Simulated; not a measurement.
# Bands by layer and vacuum level of monolayer LaI3, part 2 of 3

How far below the vacuum do the levels of monolayer LaI3 lie, and where along the normal do they sit?

DFT, PBEsol+U, plane-wave PAW, default files, scalar-relativistic (the session's first sound run).

So far, gap on the k-mesh (eV): step 3 (relaxing the atoms) 1.95.

## 4. Bands by layer

The main run: bands along the zone's path, the projected DOS and the planar potential.

File input.yaml:

```yaml
crystal:
  lattice:
    - [9.8786895386, 0.0, 0.0]
    - [0.0, 4.3055443762, 0.0]
    - [0.0, 0.0, 19.8037981544]
  atoms:
    - { symbol: I, position: [0.75, 0.5, 0.6242160441] }
    - { symbol: I, position: [0.0641114735, 0.0, 0.5751978648] }
    - { symbol: I, position: [0.4358885265, 0.0, 0.5751978648] }
    - { symbol: La, position: [0.75, 0.0, 0.5069943708] }
    - { symbol: La, position: [0.25, 0.5, 0.4930056292] }
    - { symbol: I, position: [0.9358885265, 0.5, 0.4248021352] }
    - { symbol: I, position: [0.5641114735, 0.5, 0.4248021352] }
    - { symbol: I, position: [0.25, 0.0, 0.3757839559] }
kpoints:
  mp_grid: { grid: [4, 6, 1] }
scf:
  occupations: { method: fermi_dirac, width: 0.02 }
  n_extra_bands: 20
hamiltonian:
  xc: pbesol
  pseudopotentials: { kind: paw }
  hubbard:
    projectors: ortho-atomic
    sites: [{ species: La, l: f, u_eff: 6 }]
output:
  forces: true
  write_potential: true
  volumetric_format: []
  dos:
    projected: true
    de: 0.05
    e_range: [-30, 12]
    method: { smearing: { sigma: 0.12, scheme: gaussian } }
  eigenstates:
    kpoints:
      - [0.5, 0.0, 0.0]
      - [0.4375, 0.0, 0.0]
      - [0.375, 0.0, 0.0]
      - [0.3125, 0.0, 0.0]
      - [0.25, 0.0, 0.0]
      - [0.1875, 0.0, 0.0]
      # [... 40 more points ...]
      - [0.5, 0.0625, 0.0]
      - [0.5, 0.03125, 0.0]
    e_range: [-8.0, 6.0]
    unfold:
      supercell_matrix: [[1, 0, 0], [0, 1, 0], [0, 0, 1]]
      layers:
        axis: 3
        edges: [0.173803, 0.418806, 0.456977, 0.543023, 0.581194, 0.826197]
```

The run is started by

```bash
> dft run input.yaml --threads 8 --pin off --max-ram 20480MiB --backend cpu --events-out ev --progress --plain --runs-dir out
```

Numbers of over 12 decimals in the logs are rounded to 6 here.

Output:

```text
[...]
Crystal: 8 atoms, lattice volume = 842.318 Å³
Basis set: ecut = 420 eV, 16417 PW (Γ), exchange–correlation on 144×60×270 points (8 copies of the dense FFT grid, shifted against one another)
Bands: 82, of which v1, the nominal top of the filled ones, is band 62 counted from 1 (61 counted from 0)
Symmetry: 8 space group operations
[...]
k-points: 12 of 24
[...]
SCF iter   8: F=-56927.523162 eV  HF=-56927.523162 eV  |F-HF|=1.08e-7  |Δ(HF+E_count)|=   3.89e-6  Δρ=2.98e-6  dr2=8.49e-8  ethr=8.06e-11  ⟨swp⟩=19.7  Hψ=9855  notcnv=0
SCF 1 converged in 8 iterations: F = -56927.523162 eV  dr2 = 8.49e-8
[...]
NSCF: frozen V_eff on 48 k-points
WARN: The output density's exchange-correlation potential varies sharply where the density is thin. Do not read a vacuum level from v_tot or v_xc, or from such a field of the output density. On a cell that repeats whose density bears no net charge and no dipole along the vacuum's axis use v_es (v_loc + v_h of the components); under efield.dipole_correction with no amplitude use v_es + v_field, which holds any externa [...]
SCF converged after 8 iterations
Free energy (F): -56927.523162 eV
[...]
Internal energy: -56927.523162 eV  (E = F + TS)
E sigma→0 (E₀):  -56927.523162 eV
Fermi energy:    -0.286844 eV
[...]
--- Forces (eV/Å), atoms counted from 1 ---
  atom   1  I     -0.00000000     0.00000000     0.06022734
  atom   2  I      0.00021925    -0.00000000     0.04962635
  atom   3  I     -0.00021925     0.00000000     0.04962635
  atom   4  La    -0.00000000    -0.00000000     0.02146012
  atom   5  La     0.00000000     0.00000000    -0.02146012
  atom   6  I     -0.00021925     0.00000000    -0.04962635
  atom   7  I      0.00021925    -0.00000000    -0.04962635
  atom   8  I      0.00000000    -0.00000000    -0.06022734
  max |Σ_I F_I| component: 4.86e-17 eV/Å
--- Band table (eV; the first three rows and the last of 12) ---
  k-point 0: bands = [... 58 lower, -1.9939, -1.7350, -1.5270, -1.2642, 0.6905, 0.8500, 1.3485, 1.8592, ... 16 higher]
  k-point 1: bands = [... 58 lower, -2.1941, -2.0287, -1.7351, -1.3420, 0.9795, 1.2443, 1.4933, 2.0658, ... 16 higher]
  k-point 2: bands = [... 58 lower, -2.2588, -2.2355, -2.0579, -1.6522, 1.5652, 1.9608, 2.0668, 2.1755, ... 16 higher]
  k-point 11: bands = [... 58 lower, -2.5595, -2.5595, -1.9600, -1.9600, 2.0593, 2.0593, 2.1921, 2.1921, ... 16 higher]
Occupation matrices written to <dir>
```

The job ended after 34 s (8 threads of Arm Neoverse V2, shared host; peak memory 5 GiB; 4.3 min of CPU time).

This step gave:

```
free energy                                                         : -56927.5232 eV
Fermi energy                                                        : -0.2868 eV
gap on the k-mesh                                                   : 1.955 eV
zero of energy                                                      : valence-band maximum
share of occupied states in no projected shell                      : 0.0037 of the occupied states in the window
upper vacuum level less the lowest empty level (Kohn–Sham affinity) : 3.965 eV
```

A(k,E), total over k along the path and E. Zero: valence-band maximum.

Values in eV⁻¹, 12 rows by 16 columns, each cell a mean:
```
6.9 7.1 7.3 7.4 7.7 8.0 8.2 9.0 9.3 9.2 8.9 8.4 7.7 7.4 7.1 6.9
4.5 4.1 3.8 3.8 3.8 4.3 4.7 4.2 4.0 4.1 4.4 4.8 5.4 4.9 4.7 4.6
2.4 2.5 2.6 2.7 2.5 1.8 1.0 0.7 0.6 0.6 0.6 0.6 0.9 1.8 2.3 2.4
0.7 0.8 0.9 0.8 0.5 0.4 0.3 0.3 0.3 0.3 0.3 0.3 0.3 0.4 0.5 0.6
0.6 0.8 1.1 1.1 0.9 0.6 0.5 0.4 0.4 0.4 0.4 0.4 0.4 0.5 0.5 0.6
4.3 4.4 4.0 3.9 3.6 3.2 2.9 2.5 2.4 2.5 2.5 2.7 3.3 3.8 4.2 4.2
7.4 6.3 5.8 5.7 5.6 5.9 6.6 7.0 6.9 6.7 6.6 6.3 5.6 5.4 6.2 7.4
2.8 3.6 4.1 4.4 4.9 4.9 4.4 3.9 3.9 4.1 4.2 4.5 5.2 5.3 4.2 2.9
2.6 2.6 2.6 2.6 2.7 2.9 3.2 3.7 3.8 3.9 3.9 3.7 3.1 2.7 2.6 2.5
0.4 0.4 0.4 0.4 0.4 0.4 0.5 0.5 0.5 0.5 0.4 0.4 0.4 0.4 0.4 0.4
0.1 0.1 0.1 0.1 0.1 0.1 0.2 0.2 0.2 0.2 0.2 0.2 0.1 0.1 0.1 0.1
0.1 0.1 0.1 0.1 0.1 0.1 0.1 0.1 0.1 0.1 0.1 0.1 0.1 0.1 0.1 0.1
```
Columns: k along the path (Å⁻¹) from 0 to 2.10 (not evenly spaced); rows upwards: E (eV) from -6.72 to 4.71.

A(k,E), top over k along the path and E. Zero: valence-band maximum.

Ten even steps from '0' (0.01 eV⁻¹) to '9' (2.18 eV⁻¹), each cell a mean:
```
112233211111111111111111111111
112222222222211111111222222111
111111111112222222233333222221
111111101111111111101111111111
111111111100000000000000011111
111111100000000000000000000011
000000000000000000000000000000
000000000000000000000000000000
000111111000000000000000000000
234444433322111111111111112222
876555555555555555555566778888
666666667666678889999876666667
998766767799998876666676667899
224555556665444444322345665422
322223333334444445677766543333
223322222333334444444433332222
111000000011111111100000000111
000000000000000000000000000000
000000000000000000000000000000
000000000000000000000000000000
000000000000000000000000000000
000000000000000000000000000000
```
Columns: k along the path (Å⁻¹) from 0 to 2.10 (not evenly spaced); rows upwards: E (eV) from -6.72 to 4.71.

A(k,E), middle over k along the path and E. Zero: valence-band maximum.

Ten even steps from '_' (0.0 eV⁻¹) to '@' (10.2 eV⁻¹), each cell a mean:
```
##**************########%%%%@@@@@@@@@@@@@@%%%%##############
::::--::::::------------------------------==----------::::::
::::::::::::::::::::::::--::::::::::::::::::------------::::
....................::..............________................
____................________________________________......__
________....________________________________________________
____________________________________________________________
____________________________________________________________
____________________________________________________________
____________________________________________________________
____________________________________________________________
......__________________........................____........
......................................__....................
______................__________________________......______
________________________..________......................____
____________________________________________________________
____________________________________________________________
____________________________________________________________
____________________________________________________________
____________________________________________________________
____________________________________________________________
____________________________________________________________
```
Columns: k along the path (Å⁻¹) from 0 to 2.10 (not evenly spaced); rows upwards: E (eV) from -6.72 to 4.71.

Peaks of A(k,E) at the labelled points: for each region the eleven nearest the zero at most, each over 6 % of that point's highest, and the highest may be left out; weight and spread sum the levels within three half widths or 0.3 eV, so near peaks share levels. Peaks of the spectral function, the first 40 of 102 rows:

```csv
point,weight on,E (eV),A (1/eV),weight near the peak,rms spread of levels (eV)
X,total,-3.56,3.655,2,0
X,total,-2.88,3.907,2,0
X,total,-1.72,11.42,8,0.101
X,total,-1.12,5.815,10,0.43
X,total,-0.66,7.359,6,0.213
X,total,2.14,3.674,2,0
X,total,3,4.262,4,0.274
X,total,3.66,6.142,4,0.103
X,total,4.8,15.76,12,0.193
X,top,-3.56,0.787,0.425,0
X,top,-2.88,0.893,0.455,0
X,top,-1.72,2.861,1.949,0.094
X,top,-1.1,1.51,2.803,0.435
X,top,-0.66,2.331,1.819,0.199
X,top,2.14,0.555,0.314,0
X,top,2.98,0.399,0.346,0.273
X,top,3.68,0.568,0.378,0.102
X,top,4.3,0.436,0.673,0.443
X,top,4.76,0.474,0.459,0.246
X,middle,-3.56,0.903,0.474,0
X,middle,-2.88,1.357,0.749,0
X,middle,-1.72,2.28,1.629,0.11
X,middle,-1.12,1.325,1.757,0.384
X,middle,-0.68,0.985,0.968,0.224
X,middle,2.14,1.528,0.794,0
X,middle,3,2.228,2.221,0.272
X,middle,3.64,3.692,2.357,0.103
X,middle,4.8,13.67,9.955,0.169
Γ,total,-3.42,3.734,3,0.191
Γ,total,-3.06,3.013,4,0.379
Γ,total,-2.42,4.839,6,0.265
Γ,total,-1.88,6.991,8,0.337
Γ,total,-0.46,3.982,5,0.332
Γ,total,2.06,3.3,3,0.28
Γ,total,2.62,2.762,4,0.42
Γ,total,3.14,4.321,5,0.406
Γ,total,3.72,5.186,6,0.407
Γ,total,4.8,15.44,12,0.191
Γ,top,-3.42,0.73,0.587,0.195
Γ,top,-3.04,0.664,0.869,0.397
```

The DOS has structure finer than the step of the table below, so its rows give means over 1 eV, whole bins alone (the curve runs from -18.4 to 4.50 eV). Peaks (eV: height): total -16.3: 36.5, -11.7: 20.3, -11.3: 14.9, -1.7: 18.1; I 5p -3.4: 10.6, -2.9: 8.71, -1.7: 15.8, -1.0: 12.9; I 5s -11.7: 18.7, -11.3: 13.8; La 5d -3.4: 2.00, 2.5: 3.08, 3.3: 10.7, 3.8: 9.03; La 6s -12.2: 0.511, -3.5: 0.906, -2.9: 0.403, -2.4: 0.240.

* holds the states left over by the projection beside any projected weight of its own. The DOS by E, zero at the valence-band maximum; means over each step; 7 of 8 lines; values in states/eV/cell:

```csv
E (eV),total,I 5p,I 5s,La 5d,La 6s,La 6p*,La 4f
-17,1.67,0.0381,0.0574,0.00368,0.00552,0,8.1e-5
-16,10.3,0.181,0.166,0.0181,0.0197,0,4.1e-4
-15,0,0,0,0,0,0,0
-14,0,0,0,0,0,0,0
-13,0.0229,6.1e-5,0.0181,6.7e-5,0.00457,1.1e-4,0
-12,8.11,0.0353,7.25,0.325,0.301,0.185,0.00866
-11,3.87,0.0120,3.57,0.147,0.0474,0.0910,0.00527
-10,0,0,0,0,0,0,0
-9,0,0,0,0,0,0,0
-8,0,0,0,0,0,0,0
-7,0,0,0,0,0,0,0
-6,0,0,0,0,0,0,0
-5,0,0,0,0,0,0,0
-4,1.26,0.964,0.0181,0.153,0.107,0.0115,0.00226
-3,9.12,7.36,0.111,1.17,0.330,0.126,0.0174
-2,12.4,10.6,0.0816,1.39,0.122,0.147,0.0655
-1,11.6,10.5,0.0428,0.864,0.0354,0.125,0.0823
0,1.65,1.55,0.00634,0.0594,0.00377,0.0172,0.0153
1,0,0,0,0,0,0,0
2,1.58,0.281,0.00733,1.19,0.0115,0.0665,0.0222
3,6.88,0.812,0.133,5.26,0.0384,0.439,0.197
4,10.4,1.72,0.138,6.38,0.0656,0.717,1.42
```

Sums over each group's atoms; a table of it gives point samples, which can step over narrow peaks. The DOS of the group by E, zero at the valence-band maximum; 7 of 12 lines; values in states/eV:

```csv
E (eV),layer 2: I 5p,inner group: I 5p,layer 1: I 5p,other layers: I 5p,layer 3: La 5d,layer 2: I 5s,inner group: I 5s
-18,0,0,0,0,0,0,0
-16,0.0191,0.0191,0.00670,0.00670,0.00427,0.00783,0.00783
-14,0,0,0,0,0,0,0
-12,0.0119,0.0119,0.00595,0.00595,0.216,2.95,2.95
-10,0,0,0,0,0,0,0
-8,0,0,0,0,0,0,0
-6,0,0,0,0,0,0,0
-4,4.0e-4,4.0e-4,9.7e-5,9.7e-5,1.4e-4,0,0
-2,2.88,2.88,2.05,2.05,1.60,0.0185,0.0185
0,0.220,0.220,0.219,0.219,0.0222,0.00171,0.00171
2,0.118,0.118,0.0423,0.0423,1.25,0.00293,0.00293
4,0.600,0.600,0.275,0.275,6.43,0.0390,0.0390
```

Simulated valence spectra by photon energy, shown to 13 eV, since a deeper line would dwarf them at some energies; the 100 % can be that line's tail at the edge; this run's widths, added to any smearing of the DOS itself: Gaussian 0.35 eV, Lorentzian 0.1 eV. Intensity against binding energy, zero at the valence-band maximum; values in % of the maximum within 13 eV:

```csv
binding energy (eV),21.2 eV,150 eV,1486.7 eV,5950 eV,8047.8 eV
-1.0,0.649,0.471,0.633,0.421,0.360
-0.5,1.31,0.955,1.27,0.840,0.719
0.0,9.30,6.99,8.88,5.93,5.07
0.5,42.9,33.1,40.6,26.8,22.9
1.0,79.2,55.6,76.0,50.3,42.9
1.5,92.8,63.9,87.5,57.1,48.6
2.0,78.1,51.5,72.7,46.9,39.9
2.5,55.4,34.8,53.2,34.9,29.8
3.0,51.4,30.4,49.6,32.5,27.8
3.5,45.6,26.6,44.1,28.8,24.6
4.0,3.48,2.14,3.41,2.25,1.93
4.5,0.946,0.623,0.953,0.635,0.547
5.0,0.534,0.379,0.563,0.382,0.331
5.5,0.356,0.276,0.400,0.277,0.243
6.0,0.258,0.224,0.315,0.225,0.199
6.5,0.197,0.197,0.269,0.198,0.178
7.0,0.156,0.186,0.245,0.188,0.171
7.5,0.127,0.188,0.239,0.190,0.175
8.0,0.106,0.205,0.248,0.205,0.192
8.5,0.0894,0.240,0.277,0.238,0.227
9.0,0.0766,0.306,0.336,0.300,0.289
9.5,0.0664,0.437,0.455,0.420,0.409
10.0,0.0582,0.736,0.724,0.687,0.676
10.5,-,1.73,1.59,1.54,1.52
11.0,-,20.6,16.6,16.2,16.2
11.5,-,99.9,91.1,90.1,90.0
12.0,-,52.7,56.9,57.5,57.5
12.5,-,7.94,8.45,8.57,8.57
```

Maxima picked by a test of local sharpness, so broad peaks and shoulders can be missing; peaks within 0.45 eV of a curve's cut are left out. Valence peaks, by row:

```csv
photon energy (eV),binding energy (eV),height (% of the maximum within 13 eV),main shell,its share (%)
21.2,3.373,52.05,I 5p,79.32
21.2,2.773,56.37,I 5p,84.38
21.2,1.673,100,I 5p,86.21
150,16.32,105.6,La 5p,95.46
150,11.47,100,I 5s,97.49
150,3.373,29.98,I 5p,85.04
150,1.673,67.99,I 5p,83.52
150,1.023,55.66,I 5p,83.74
1487,16.32,247.3,La 5p,97.77
1487,11.67,100,I 5s,96
1487,3.373,49.99,I 5p,84.15
1487,2.773,54.65,I 5p,88
1487,1.673,93.72,I 5p,89.79
5950,16.32,194.1,La 5p,97.57
5950,11.67,100,I 5s,98.5
5950,3.373,32.48,I 5p,90.04
5950,2.773,36.02,I 5p,92.61
5950,1.673,60.9,I 5p,94.97
5950,1.023,50.38,I 5p,96.52
8048,16.32,171.2,La 5p,97.38
8048,11.67,100,I 5s,98.83
8048,3.373,27.74,I 5p,90.32
8048,2.773,30.79,I 5p,92.83
8048,1.673,51.84,I 5p,95.49
8048,1.023,42.97,I 5p,96.88
```

From the valence-band maximum. Planar mean, electrostatic potential against z:

```csv
z (Å),"planar mean, electrostatic potential (eV)"
0.0,5.92
0.5,5.92
1.0,5.92
1.5,5.92
2.0,5.92
2.5,5.92
3.0,5.92
3.5,5.92
4.0,5.92
4.5,5.92
5.0,5.91
5.5,5.86
6.0,5.64
6.5,4.64
7.0,3.12
7.5,1.16
8.0,-1.29
8.5,-0.929
9.0,-3.41
9.5,-5.06
10.0,-5.29
10.5,-4.69
11.0,-2.24
11.5,-0.951
12.0,-0.822
12.5,2.30
13.0,3.60
13.5,5.22
14.0,5.77
14.5,5.89
15.0,5.91
15.5,5.92
16.0,5.92
16.5,5.92
17.0,5.92
17.5,5.92
18.0,5.92
18.5,5.92
19.0,5.92
19.5,5.92
```

Broadened DOS, unweighted empty DOS against E, zero at the valence-band maximum; read off at these points:

E (eV), broadened DOS, unweighted empty DOS (states/eV/cell) and a bar:
```
    -0.95        0.0 
    -0.75        0.0 
    -0.45        0.0 
    -0.25        0.0 
    -0.05        0.0 
     0.15        0.0 
     0.45        0.0 
     0.65        0.0 
     0.85        0.0 
     1.15        0.0 
     1.35        0.0 
     1.55        0.1 
     1.75        0.5 #
     2.05        1.8 #####
     2.25        2.6 #######
     2.45        3.0 ########
     2.75        3.6 #########
     2.95        5.5 ##############
     3.15        8.6 ######################
     3.35       11.1 ############################
     3.65       11.7 ##############################
     3.85       11.3 #############################
```

Recipe: projected DOS times atomic cross section and asymmetry factor (unpolarised light, 60° from the beam), occupied states only, Fermi edge at 20 K, a Lorentzian width of 0.1 eV growing by 0 eV per eV of binding energy, and a resolution of 0.35 eV. Each atom is damped by exp[−depth/(λ cos θ)], θ = 75° from the normal, λ from the universal curve. Curves are cut 10 eV under the photon energy, above any shell that the free atom's threshold puts out of reach, or at the lower edge of the window: 10.4 eV at 21.2 eV, 18.4 eV at 150 eV, 18.4 eV at 1486.7 eV, 18.4 eV at 5950 eV and 18.4 eV at 8047.8 eV. A star in tables and legends marks shells that hold the states left over by the projection (0.4 % of the filled ones), a stand-in for orbitals that the files don't project on. Matrix elements of the solid and inelastic losses aren't modelled, nor non-dipole terms, which matter above 3 keV.

Share of each shell in the spectrum's area (%), by photon energy:

```csv
shell,21.2 eV,150 eV,1486.7 eV,5950 eV,8047.8 eV
I 5s,0.0,31.5,20.3,27.0,30.1
I 5p,86.3,41.6,43.3,39.0,37.1
La 5p,0.0,19.0,31.2,31.9,31.2
La 5d,13.6,1.8,4.6,1.6,1.1
La 4f,0.1,5.7,0.3,0.0,0.0
```

Cross sections used, in Mb an electron:

```csv
shell,21.2 eV,150 eV,1486.7 eV,5950 eV,8047.8 eV
I 5s,-,0.030,9.6e-4,7.1e-5,3.8e-5
I 5p,1.9,0.016,7.5e-4,3.8e-5,1.8e-5
La 5p,-,0.034,0.0016,8.5e-5,4.0e-5
La 5d,3.4,0.0094,6.5e-4,1.2e-5,4.3e-6
La 4f,0.28,0.58,8.8e-4,3.1e-6,8.1e-7
```

(Continued in part 3 of 3.)

[Logs are printed without paths, hosts, clocks, repeated set-up lines and the standing remarks that a program may print on its own settings, such as how far it seeks lower states.]

[Hosts, paths, dates, database ids (printed as entryN), source tags and the programs' standing remarks are cut or masked in the printed files.]

[Maps of the electrostatic potential energy from the program leave out the sawtooth potential of an applied field or a dipole correction, so their vacuum need not be flat; work functions include it.]
